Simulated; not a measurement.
# The hydrogen on a lattice site H_O in MgO (Fm-3m) at charge +2, part 2 of 2

One charge state (+2) of a hydrogen on a lattice site in MgO (Fm-3m), run in a cell of 54 host atoms with 1 O taken out and 1 H put in.

Plane-wave PAW DFT, r2SCAN; relaxation and single points of a defect supercell at fixed charge in a uniform background.

So far: The starting structure; Geometry, r2SCAN.

## (3) Levels and charges at this geometry

Level of this step: plane-wave PAW DFT, r2SCAN; single point of a charged defect supercell on the structure relaxed with r2SCAN; PAW set soft_1.

The relaxed structure is kept and the sampling changed to a 2×2×2 shifted mesh. This run also reports how far each state near the gap is spread, and the spin density at the nuclei.

The sampling is now a 2×2×2 shifted mesh.

qp2_M1.point/input.yaml reads:

```yaml
crystal:
  checkpoint: "../qp2_M1.relax.run"
  host: checkpoint
total_charge: 2
basis:
  ecutwfc: 500
  xc_grid: 2
hamiltonian:
  xc: r2scan
  pseudopotentials: { kind: paw, paw: { folder: soft_1 } }
kpoints:
  mp_grid: { grid: [2, 2, 2], shift: [0.5, 0.5, 0.5] }
magnetization:
  spin_polarized: true
  initial_magnetization: 1
  spin_locking: { lock_magnetization: hard }
scf:
  occupations: { method: fermi_dirac, width: 0.01 }
  max_iter: 60
output:
  forces: true
  eigenvalues: true
  charged_corrections:
    epsilon: 3.24
    static_epsilon: 10.37
    defect_position: [0.5, 0.5, 0.5]
  eigenstates: { localisation: true }
  populations: true
  efg: {}
checkpoint:
  read: "../qp2_M1.relax.run"
  write: "../qp2_M1.point.run"
  compress: false
  write_wavefunctions: false
  write_every: 100000
```

Started as:

```bash
$ dft run input.yaml --threads 4 --pin off --max-ram 7536MiB --backend cpu --events-out ev --progress --plain --runs-dir out
```

Numbers of over 12 decimals in the logs are rounded to 6 here.

The program printed:

```text
[...]
crystal.checkpoint: the structure is that of <dir>, a `relax` run, at its step 6: its result, under r2scan at a charge of 2 e; 54 atoms read, 0 with a starting moment; crystal.structure_sha256 for this input is
[...]
Crystal: 54 atoms, lattice volume = 502.776 Å³
Basis set: ecut = 500 eV, 12675 PW (Γ), exchange–correlation on 144×144×144 points (8 copies of the dense FFT grid, shifted against one another)
Bands: 267, of which v1, the nominal top of the filled ones, is band 213 counted from 1 (212 counted from 0)
Symmetry: 1 space group operations
[...]
k-points: 4 of 8 (time reversal used)
[...]
Stability of the state it starts from, as read at its close in the collinear treatment: not read, because the mixer in use, unlike msr1, does not test its closes by its own steps (another_mixer); its run was given moments
Starting moments: Σ|m| = 1 μB on 54 of 54 sites; this step starts from the density that it was given
[...]
SCF iter  13: F=-66917.263920 eV  HF=-66917.263920 eV  |F-HF|=1.79e-9  |Δ(HF+E_count)|=   8.88e-9  Δρ=7.69e-7 (↑6.69e-7 ↓7.69e-7)  dr2=5.93e-9  dr2_τ=1.03e-10  dr2_m=1.51e-10  M=1.000 μB ∫|m|=1.149 μB  ethr=5.08e-12  ⟨swp⟩=2.0  Hψ=3870  notcnv=0
SCF 1 converged in 13 iterations: F = -66917.263920 eV  dr2 = 5.93e-9
[...]
this state was not tested for a lower state beside it, because the mixer in use, unlike msr1, does not test its closes by its own steps (another_mixer; see scf.mixing.algorithm and scf.lower_state_search)
SCF converged after 13 iterations
Magnetization: 1.0000 μB (213.0000 up, 212.0000 down)
Absolute magnetization: 1.1482 μB (∫|ρ↑−ρ↓|, with the PAW one-centre terms)
[...]
Per-site moments (μB) at R_I (Å): [(-0.000659757, 0.862395), (0.041456, 0.864537), (-0.00044399, 0.866720), [... 51 left out ...]
Free energy (F): -66917.263920 eV
[...]
Internal energy: -66917.258890 eV  (E = F + TS)
E sigma→0 (E₀):  -66917.261405 eV
Entropy (-TS):   -0.005030 eV (-0.093 meV/atom)
Fermi energy:    7.352525 (↑ 10.579632, ↓ 7.339903) eV
[...]
--- Forces (eV/Å), atoms counted from 1 ---
  atom   1  Mg     0.00006872     0.00035255    -0.00019069
  atom   2  O     -0.02474367     0.02245398    -0.01202542
  [... 7 atoms left out ...]
  atom  10  O      0.02078324     0.01059238     0.02335103
  [... 1 atom left out ...]
  atom  12  O     -0.00511644     0.00597713     0.00245586
  [... 3 atoms left out ...]
  atom  16  O     -0.00894301    -0.00394094     0.01388976
  [... 11 atoms left out ...]
  atom  28  H      0.00115536    -0.00545165     0.00175950
  atom  29  Mg     0.00382692    -0.05893128     0.01905409
  [... 3 atoms left out ...]
  atom  33  Mg    -0.03239987     0.00086051    -0.05200250
  [... 1 atom left out ...]
  atom  35  Mg    -0.02209174     0.04431045    -0.00337507
  [... 9 atoms left out ...]
  atom  45  Mg     0.02034946    -0.04208418     0.00109120
  [... 1 atom left out ...]
  atom  47  Mg     0.03154542    -0.00675409     0.05140679
  [... 3 atoms left out ...]
  atom  51  Mg    -0.00603431     0.05931979    -0.01466559
  [... 3 atoms left out ...]
  max |Σ_I F_I| component: 1.33e-2 eV/Å
--- PAW observables at the nuclei: V_zz in 10²¹ V/m², potentials from the cell's mean, atoms counted from 1 ---
  [... 18 lines on atoms farther from the defect left out ...]
  atom  10  O  V_zz =    -0.853235   η = 0.0177   by run symmetry: allowed
            electrostatic potential = -623.999897 V   contact ρ = 2153.656759 e/Å³   contact ρ_s (e/Å³): all electrons +0.023663, valence +0.080241
  [... 2 lines on atoms farther from the defect left out ...]
  atom  12  O  V_zz =    -0.911757   η = 0.4194   by run symmetry: allowed
[...]
atom  16  O  V_zz =    -0.847952   η = 0.5926   by run symmetry: allowed
[...]
atom  28  H  V_zz =    +0.006700   η = 0.3060   by run symmetry: allowed
[...]
atom  29  Mg V_zz =    +1.258383   η = 0.0168   by run symmetry: allowed
[...]
atom  33  Mg V_zz =    +1.261780   η = 0.0070   by run symmetry: allowed
[...]
atom  35  Mg V_zz =    +1.258629   η = 0.0129   by run symmetry: allowed
[...]
atom  45  Mg V_zz =    +1.259993   η = 0.0085   by run symmetry: allowed
[...]
atom  47  Mg V_zz =    +1.256678   η = 0.0098   by run symmetry: allowed
[...]
atom  51  Mg V_zz =    +1.260079   η = 0.0198   by run symmetry: allowed
[...]
--- Charged-cell corrections in eV (Makov–Payne, q = +2.000 e, ε = 3.240 of the electrons, 10.370 with the ions) ---
[...]
E_corr1          = +3.228629  (monopole, q²α_M/2εL)
  F Makov-Payne    = n/a  (the rows are of the electrons' constant alone; dft place-levels tells what screens the charge)
[...]
--- Band table (eV; the first three rows and the last of 8) ---
[...]
[... further k-points left out ...]
--- Löwdin populations: 54 sites ---
  site symbol       q [e]    m [muB]
     0     Mg      8.4234    -0.0024
     1      O      7.3887     0.0455
  [... 7 atoms left out ...]
     9      O      7.3918     0.0350
  [... 1 atom left out ...]
    11      O      7.3936     0.0327
  [... 3 atoms left out ...]
    15      O      7.3963     0.0287
  [... 11 atoms left out ...]
    27      H      1.6727    -0.0004
    28     Mg      8.4396    -0.0015
  [... 3 atoms left out ...]
    32     Mg      8.4399    -0.0015
  [... 1 atom left out ...]
    34     Mg      8.4395    -0.0015
  [... 9 atoms left out ...]
    44     Mg      8.4395    -0.0015
  [... 1 atom left out ...]
    46     Mg      8.4398    -0.0015
  [... 3 atoms left out ...]
    50     Mg      8.4396    -0.0015
  [... 3 atoms left out ...]
  spilling = 0.008263 (of n_electrons = 425.000000)
```

The job ended after 2.8 min (4 threads of Arm Neoverse V1, shared host; peak memory 3.7 GiB; 10 min of CPU time).

Under r2SCAN at a 2×2×2 shifted mesh the largest force component on this structure is 0.06 eV/Å.

From eigenstates.tsv, first k-point; energies on the run's zero. The participation number counts the atoms that a state is spread over, of 54; bands count from 0.

| spin | band | energy (eV) | occupation | participation | largest share on | share |
| --- | --- | --- | --- | --- | --- | --- |
| down | 205 | 7.026 | 1.00 | 26.9 | O24 | 0.05 |
| down | 206 | 7.037 | 1.00 | 23.0 | O20 | 0.08 |
| down | 207 | 7.041 | 1.00 | 22.4 | O8 | 0.09 |
| down | 208 | 7.144 | 1.00 | 31.0 | O8 | 0.04 |
| down | 209 | 7.195 | 1.00 | 27.3 | O2 | 0.05 |
| down | 210 | 7.201 | 1.00 | 27.1 | O12 | 0.05 |
| down | 211 | 7.474 | 0.00 | 26.8 | O36 | 0.05 |
| down | 212 | 7.482 | 0.00 | 26.6 | O8 | 0.06 |
| down | 213 | 13.809 | 0.00 | 51.2 | H28 | 0.05 |
| down | 214 | 14.852 | 0.00 | 16.3 | H28 | 0.20 |
| down | 215 | 14.984 | 0.00 | 9.3 | H28 | 0.27 |
| up | 207 | 6.939 | 1.00 | 24.3 | O20 | 0.07 |
| up | 208 | 7.091 | 1.00 | 26.6 | O12 | 0.06 |
| up | 209 | 7.095 | 1.00 | 26.8 | O2 | 0.06 |
| up | 210 | 7.110 | 1.00 | 31.0 | O8 | 0.04 |
| up | 211 | 7.362 | 1.00 | 27.1 | O8 | 0.05 |
| up | 212 | 7.365 | 1.00 | 27.3 | O20 | 0.05 |
| up | 213 | 13.789 | 0.00 | 51.3 | H28 | 0.04 |
| up | 214 | 14.840 | 0.00 | 16.3 | H28 | 0.20 |
| up | 215 | 14.970 | 0.00 | 9.4 | H28 | 0.27 |
| up | 216 | 14.986 | 0.00 | 9.4 | H28 | 0.27 |
| up | 217 | 16.008 | 0.00 | 48.7 | H28 | 0.06 |

Valence electrons by atom (Löwdin), nearest atoms first, with the excess over far atoms of the same element, which can also hold differences between inequivalent host sites (the log counts sites from 0):

| atom | distance from the centre (Å) | electrons | excess |
| --- | --- | --- | --- |
| H28 | 0.01 | 1.673 | - |
| Mg33 | 2.19 | 8.440 | 0.010 |
| Mg29 | 2.19 | 8.440 | 0.010 |
| Mg47 | 2.19 | 8.440 | 0.010 |
| Mg35 | 2.19 | 8.440 | 0.010 |
| Mg45 | 2.20 | 8.440 | 0.010 |
| Mg51 | 2.20 | 8.440 | 0.010 |
| O10 | 2.94 | 7.392 | 0.005 |

The largest moments in the atoms' spheres: O8 0.05, O48 0.05, O18 0.05, O4 0.05, O52 0.05, O38 0.05 μB.

Contact couplings A = (2/3) μ0 ge μB gN μN ρs / (2S h), for each element's most abundant magnetic isotope:

| atom | isotope | distance from the centre (Å) | contact spin density (e/Å³) | A (MHz) |
| --- | --- | --- | --- | --- |
| O8 | 17O | 5.15 | 0.0452 | -4.1 |
| O48 | 17O | 5.15 | 0.0449 | -4.0 |
| O18 | 17O | 4.22 | 0.0404 | -3.6 |
| O38 | 17O | 4.22 | 0.0402 | -3.6 |
| O50 | 17O | 4.22 | 0.0400 | -3.6 |
| O6 | 17O | 4.22 | 0.0399 | -3.6 |
| O4 | 17O | 5.15 | 0.0398 | -3.6 |
| O52 | 17O | 5.15 | 0.0398 | -3.6 |
| O14 | 17O | 4.21 | 0.0392 | -3.5 |
| O42 | 17O | 4.22 | 0.0390 | -3.5 |

From the caveats of place-levels on the r2SCAN run of this state at a 2×2×2 shifted mesh, each cut to its opening words:

- charge +2 (1 μB): it parts from the run at its places by a charge that spreads by about 2.6 Å along one vector (1.3 Å or more is wide), by its potential at epsilon 3.24, taken [...]
- charge +2 (1 μB): a band-filling correction moves a carrier to the host's band edge, which changes its energy by -0.674 eV
- charge +2 (1 μB): its alignment with the host at atomic sites is doubtful: the cell is too small to show whether the defect's potential has decayed: take a larger one
- charge +2 (1 μB): its moments are held at its close (magnetization.spin_locking), by a field of 0.013 eV a Bohr magneton, and its energy and levels are of the state that this [...]
- charge +2 (1 μB): flagged: stability check not made

## (4) Results

```json
{
  "charge": "+2",
  "total moment": "1.00 μB, locked in the input",
  "energy gained in the first finished relaxation of this state as set up": "1.39 eV, from the randomly displaced start",
  "largest displacement from the ideal sites": "0.09 Å",
  "neighbours of H28": "Mg 2.19, Mg 2.19, Mg 2.19, Mg 2.19, Mg 2.19, Mg 2.20 Å",
  "move of H28 off its site": "0.00 Å",
  "states at the filling edge": "filled in part",
  "largest moment in an atom's sphere": "0.05 μB on O8; 1 other comes within a tenth of that"
}
```

At charge +2 the cell relaxes by 1.39 eV from its start (a figure that depends in part on that start) in its first finished relaxation; after the last one (r2SCAN) atoms stand up to 0.09 Å from the ideal sites. place-levels (r2SCAN) holds charge +2 at 1 μB, and puts (+2/+1) at 0.00 eV (with band filling) above the valence top, with a gap of 5.68 eV. The energy fell by 1.394 eV from the randomly displaced start; against the sites as typed, Mg35 ends farthest off, by 0.09 Å, once the mean shift is taken out. Against a neutral run at the same places, place-levels reads the difference in charge as wide (2.60 Å where it is widest against the cell, wide from 1.26 Å); the carrier so read can be that of either run. Under r2SCAN at a 2×2×2 shifted mesh, some levels at the filling edge are filled in part, under a smearing of 0.01 eV. Under r2SCAN at a 2×2×2 shifted mesh, the place-levels run that reads this state adds a band-filling term of -0.67 eV, which it does where it finds carriers beyond a band edge of the host. Under r2SCAN the spin or a carrier reads as spread out; as far as it is, those hyperfine couplings shrink as the cell grows and aren't those of a centre alone. Keep in mind: the images are only 8.9 Å apart; r2SCAN makes the gap too small and tends to spread out bound carriers.

[Logs are printed without paths, hosts, clocks, repeated set-up lines and the standing remarks that a program may print on its own settings, such as how far it seeks lower states.]

[Hosts, paths, dates, database ids (printed as entryN), source tags and the programs' standing remarks are cut or masked in the printed files.]

[A defect's name tells the site on which it was built; relaxed atoms can leave that site.]

[For some hosts the program warned that the k-mesh of the response run may be too coarse for force constants and the static dielectric constant; such warnings are not shown here.]
